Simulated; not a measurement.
# Polarisability and absorbance of two-dimensional NiS2 (model structure)

Wanted: the polarisability per area and the absorbance of a NiS2 (model structure) sheet. The structure is a model built here, which may or may not match a known phase.

Method: DFT, PBE+U, plane-wave PAW, default files, scalar-relativistic, independent-particle optical response without local fields.

Report form: the programs' logs are mostly left out.

## Step 1: Starting point

The cell holds 3 atoms: 1 Ni and 2 S. Cell: a = 3.573 Å, b = 3.573 Å, c = 28.647 Å, α = 90.0°, β = 90.0°, γ = 60.0°. All O replaced by S in a single layer of NiO2. Vacuum lies along c. The height across the vacuum is the one that the program set for its solve, not the one typed.

## Step 2: Relaxation

Spectra hang on bond lengths, so the cell is first brought to its minimum.

This step: DFT, PBE+U, plane-wave PAW, default files, scalar-relativistic, relaxation.

The input, input.yaml:

```yaml
crystal:
  lattice:
    - [3.57323786, 0.0, 0.0]
    - [1.78661893, 3.09451476, 0.0]
    - [0.0, 0.0, 17.90212731]
  atoms:
    - { symbol: Ni, position: [0.33333333, 0.33333333, 0.5], spin: 1.0 }
    - { symbol: S, position: [0.0, 0.0, 0.5676938] }
    - { symbol: S, position: [0.66666667, 0.66666667, 0.4323062] }
  periodic: [true, true, false]
magnetization:
  spin_polarized: true
kpoints:
  mp_grid: { grid: [9, 9, 1] }
scf:
  occupations: { method: fermi_dirac, width: 0.05 }
hamiltonian:
  xc: pbe
  pseudopotentials: { kind: paw }
  hubbard: [{ species: Ni, l: d, u_eff: 6.2 }]
output:
  forces: true
  stress: true
relax:
  f_tol: 0.02
  max_steps: 50
  cell: {}
```

Run with:

```bash
$ dft run input.yaml --threads 4 --pin off --max-ram 8192MiB --backend cpu --events-out ev --progress --plain --runs-dir out
```

The job ended after 42 s (4 threads of Intel Xeon Platinum 8488C (Sapphire Rapids), shared host; peak memory 0.84 GiB).

With the open boundary the program solves in a cell lengthened to 28.6 Å along the normal; volumes below are of that cell.

The steps of the relaxation:

```
step  energy less that of the first step (eV)  largest force component (eV/Å)  volume (Å³)
   1                                   0.0000                          0.6779       316.77
   2                                  -0.1090                          0.3715       307.71
   3                                  -0.2221                          0.3715       278.29
   4                                  -0.2330                          0.1024       278.35
   5                                  -0.2341                          0.0040       276.98
   6                                  -0.2341                          0.0054       277.67
  7*                                  -0.2330                          0.0057       277.67
  7*                                  -0.2330                          0.0057       277.67
```

Relaxation steps marked * repeat the geometry before them on a plane-wave basis chosen anew for their cell, so energy and pressure can jump there.

The run keeps the 12 symmetry operations that it works with, so distortions that break them were not tested.

```
cell as run  before  after  change
      a (Å)   3.573  3.345  -6.4 %
      b (Å)   3.573  3.345  -6.4 %
```

The atoms that moved most (Å, along periodic axes as changes of fractional coordinates times the final cell, across vacuum about the mean position):

```
atom     dx     dy      dz  length
  S2  0.000  0.000  -0.034   0.034
  S3  0.000  0.000   0.034   0.034
```

Final coordinates:

```cif
data_structure
_symmetry_space_group_name_H-M 'P 1'
_symmetry_Int_Tables_number 1
_cell_length_a 3.3455
_cell_length_b 3.3455
_cell_length_c 28.6475
_cell_angle_alpha 90.000
_cell_angle_beta 90.000
_cell_angle_gamma 60.000
_cell_volume 277.67
loop_
_atom_site_label
_atom_site_type_symbol
_atom_site_fract_x
_atom_site_fract_y
_atom_site_fract_z
_atom_site_occupancy
Ni1 Ni 0.33333 0.33333 0.31246 1
S2 S 0.00000 0.00000 0.35357 1
S3 S 0.66667 0.66667 0.27134 1
```

The relaxation ends with a largest force component of 0.0057 eV/Å. No moment survives the cycle: this start ends non-magnetic.

## Step 3: Ground state and bands

First the ground state: is it a metal or has it a gap?

This step: DFT, PBE+U, plane-wave PAW, default files, scalar-relativistic, ground state.

The cell differs from the one that the last finished run ended in (c 28.647 → 17.360 Å).

The input, input.yaml:

```yaml
crystal:
  lattice:
    - [3.3454592692, 0.0, 0.0]
    - [1.6727296346, 2.8972527144, 0.0]
    - [0.0, 0.0, 17.36]
  atoms:
    - { symbol: Ni, position: [0.3333333333, 0.3333333333, 0.5], spin: 1.0 }
    - { symbol: S, position: [0.0, 0.0, 0.567850347] }
    - { symbol: S, position: [0.6666666667, 0.6666666667, 0.432149653] }
magnetization:
  spin_polarized: true
kpoints:
  mp_grid: { grid: [9, 9, 1] }
  band_path:
    path:
      - [0.0, 0.0, 0.0]
      - [0.0, -0.5, 0.0]
      - [0.33333333, -0.33333333, 0.0]
      - [0.0, 0.0, 0.0]
    npoints: 20
scf:
  occupations: { method: fermi_dirac, width: 0.05 }
  n_extra_bands: 8
hamiltonian:
  xc: pbe
  pseudopotentials: { kind: paw }
  hubbard: [{ species: Ni, l: d, u_eff: 6.2 }]
output:
  forces: true
  stress: true
  populations: true
  write_bands: true
```

It took 13 s on 4 threads; peak memory 0.68 GiB; 46 s of CPU time.

This step gave:

```
free energy         : -7641.5440 eV
Fermi energy        : -1.316 eV
gap by band count   : 0.4527 eV
electrons           : 30
symmetry operations : 12
gap on the path     : 0.4527 eV
```

There is a gap, 0.45 eV on the path, so no carriers' term is needed. The cell is left with forces up to 0.01 eV/Å after its relaxation.

Both spins together. The electronic bands at the labelled points (eV, zero at the Fermi level; v1 is the highest filled band, c1 the lowest empty one):

```
  point     v4     v3     v2     v1    c1    c2    c3    c4
      Γ  -0.19  -0.19  -0.19  -0.19  1.57  1.57  1.57  1.57
halfway  -1.20  -1.20  -0.77  -0.77  0.30  0.30  1.43  1.43
      M  -2.46  -2.46  -2.03  -2.03  1.01  1.01  1.40  1.40
halfway  -2.50  -2.50  -2.08  -2.08  0.69  0.69  0.96  0.96
      K  -2.62  -2.62  -2.62  -2.62  0.60  0.60  0.60  0.60
halfway  -2.01  -2.01  -0.70  -0.70  0.61  0.61  0.85  0.85
      Γ  -0.19  -0.19  -0.19  -0.19  1.57  1.57  1.57  1.57
```

## Step 4: Spectrum

With the density converged, the vertical transitions are summed over the zone.

This step: DFT, PBE+U, plane-wave PAW, default files, scalar-relativistic, independent-particle optical response without local fields.

The input, input.yaml:

```yaml
crystal:
  lattice:
    - [3.3454592692, 0.0, 0.0]
    - [1.6727296346, 2.8972527144, 0.0]
    - [0.0, 0.0, 17.36]
  atoms:
    - { symbol: Ni, position: [0.3333333333, 0.3333333333, 0.5] }
    - { symbol: S, position: [0.0, 0.0, 0.567850347] }
    - { symbol: S, position: [0.6666666667, 0.6666666667, 0.432149653] }
kpoints:
  mp_grid: { grid: [9, 9, 1] }
scf:
  occupations: { method: gaussian, width: 0.02 }
hamiltonian:
  xc: pbe
  pseudopotentials: { kind: paw }
  hubbard: [{ species: Ni, l: d, u_eff: 6.2 }]
output:
  optics:
    e_range: [0, 15]
    de: 0.05
    sigma: 0.1
    nscf_kmesh: { grid: [18, 18, 1] }
    bands: { spectra_wanted_up_to: 15 }
```

The job ended after 15 s (4 threads; peak memory 1 GiB; 55 s of CPU time).

Read-outs, printed or worked out from the files:

- static polarisability along x: 13.65 Å
- onset (0.5 % absorbance, or the direct gap if higher): 0.8667 eV
- strongest absorbance peak: 1.331 eV
- peak absorbance: 17.70 %
- least direct gap on the mesh: 0.8667 eV
- bands summed: 50
- spectra valid up to: 21.32 eV
- program's estimate of the k-sum error in Im epsilon: 0.12 %
- electrons in the f-sum: 14.38

The absorbance of the free sheet, E ∥ x or y has structure finer than the step of the table below, so its rows give means over 0.5 eV, whole bins alone (the curve runs from 0 to 15 eV). Peaks (eV: height): 1.35: 17.7, 2.75: 10.8, 5.20: 5.91, 7.65: 12.7, 8.35: 11.8, 12.00: 14.0.

Table of absorbance of the free sheet, E ∥ x or y by photon energy; means over each step:

```
photon energy (eV)  absorbance of the free sheet, E ∥ x or y (%)
               0.5                                        0.0761
               1.0                                          9.18
               1.5                                          14.9
               2.0                                          10.5
               2.5                                          9.04
               3.0                                          9.41
               3.5                                          7.29
               4.0                                          3.00
               4.5                                          3.45
               5.0                                          4.99
               5.5                                          5.10
               6.0                                          4.08
               6.5                                          2.28
               7.0                                          2.53
               7.5                                          9.11
               8.0                                          9.15
               8.5                                          10.9
               9.0                                          9.96
               9.5                                          9.67
              10.0                                          9.57
              10.5                                          8.20
              11.0                                          9.43
              11.5                                          12.6
              12.0                                          12.7
              12.5                                          10.1
              13.0                                          9.65
              13.5                                          8.21
              14.0                                          7.62
              14.5                                          6.14
```

Im polarisability per area, E ∥ x or y against photon energy; read off at these points:

photon energy (eV), Im polarisability per area, E ∥ x or y (Å) and a bar:
```
     0.50        0.0 
     1.00       16.7 ###################
     1.30       26.1 ##############################
     1.50       18.8 ######################
     2.00        8.8 ##########
     2.50        5.8 #######
     3.00        6.1 #######
     3.50        3.9 ####
     4.00        0.8 #
     4.50        0.9 #
     5.00        1.3 ##
     5.50        1.7 ##
     6.00        1.2 #
     6.50        0.6 #
     7.00        0.5 #
     7.50        2.1 ##
     7.65        3.0 ###
     8.00        1.7 ##
     8.50        2.2 ###
     9.00        1.9 ##
     9.50        1.8 ##
    10.00        1.7 ##
    10.50        1.3 #
    11.00        1.5 ##
    11.50        2.2 ###
    12.00        2.2 ##
    12.50        1.3 ##
    13.00        1.3 #
    13.50        1.0 #
    14.00        1.0 #
    14.50        0.7 #
    15.00        0.7 #
```

Re polarisability per area, E ∥ x or y against photon energy:

photon energy (eV), Re polarisability per area, E ∥ x or y (Å) and a bar from the least value:
```
      0.0       13.7 #######################
      0.5       16.1 ###########################
      1.0       18.5 ##############################
      1.5       -2.6 ##
      2.0       -3.9 
      2.5       -1.0 ####
      3.0       -2.7 #
      3.5       -2.3 ##
      4.0       -1.4 ###
      4.5       -0.6 ####
      5.0       -0.2 #####
      5.5       -0.6 ####
      6.0       -0.8 ####
      6.5        0.1 #####
      7.0        1.1 #######
      7.5        1.8 ########
      8.0        0.4 ######
      8.5        0.0 #####
      9.0       -0.2 #####
      9.5       -0.2 #####
     10.0       -0.3 #####
     10.5       -0.4 #####
     11.0        0.1 #####
     11.5       -0.4 #####
     12.0       -0.7 ####
     12.5       -0.9 ####
     13.0       -1.2 ####
     13.5       -1.0 ####
     14.0       -1.0 ####
     14.5       -1.0 ####
     15.0       -1.0 ####
```

## Step 5: What came out

```yaml
gap_on_the_path: 0.453 eV
static_polarisability_along_x: 13.7 Å
onset_0p5_absorbance_or_the_direct_gap_if_higher: 0.867 eV
strongest_absorbance_peak: 1.33 eV
peak_absorbance: 17.7 %
```

**Reading.** At this level (PBE+U, independent particles) the NiS2 sheet has a static in-plane polarisability of 13.65 Å and absorbs 8.5 % of green light at normal incidence. Lines 0.1 eV wide carry a tail of absorption under the direct gap, past the threshold already at 0.72 eV. In the base run the highest peak of the absorbance is 17.7 % of normally incident light, at 1.33 eV (E ∥ x, up to 15 eV). Excitons and phonon-assisted transitions are missing, and so are local fields. In the base run ε includes the program's bounded estimate of what the bands above those summed add. The run has no spin polarisation. A start with parallel moments lost them; other magnetic orders weren't tried. In the base run the cell is 17.4 Å high, and the in-plane polarisability is (ε − 1) times that height over 4π; a run in another cell uses its own height.

[Logs are printed without paths, hosts, clocks, repeated set-up lines and the standing remarks that a program may print on its own settings, such as how far it seeks lower states.]

[Hosts, paths, dates, database ids (printed as entryN), source tags and the programs' standing remarks are cut or masked in the printed files.]
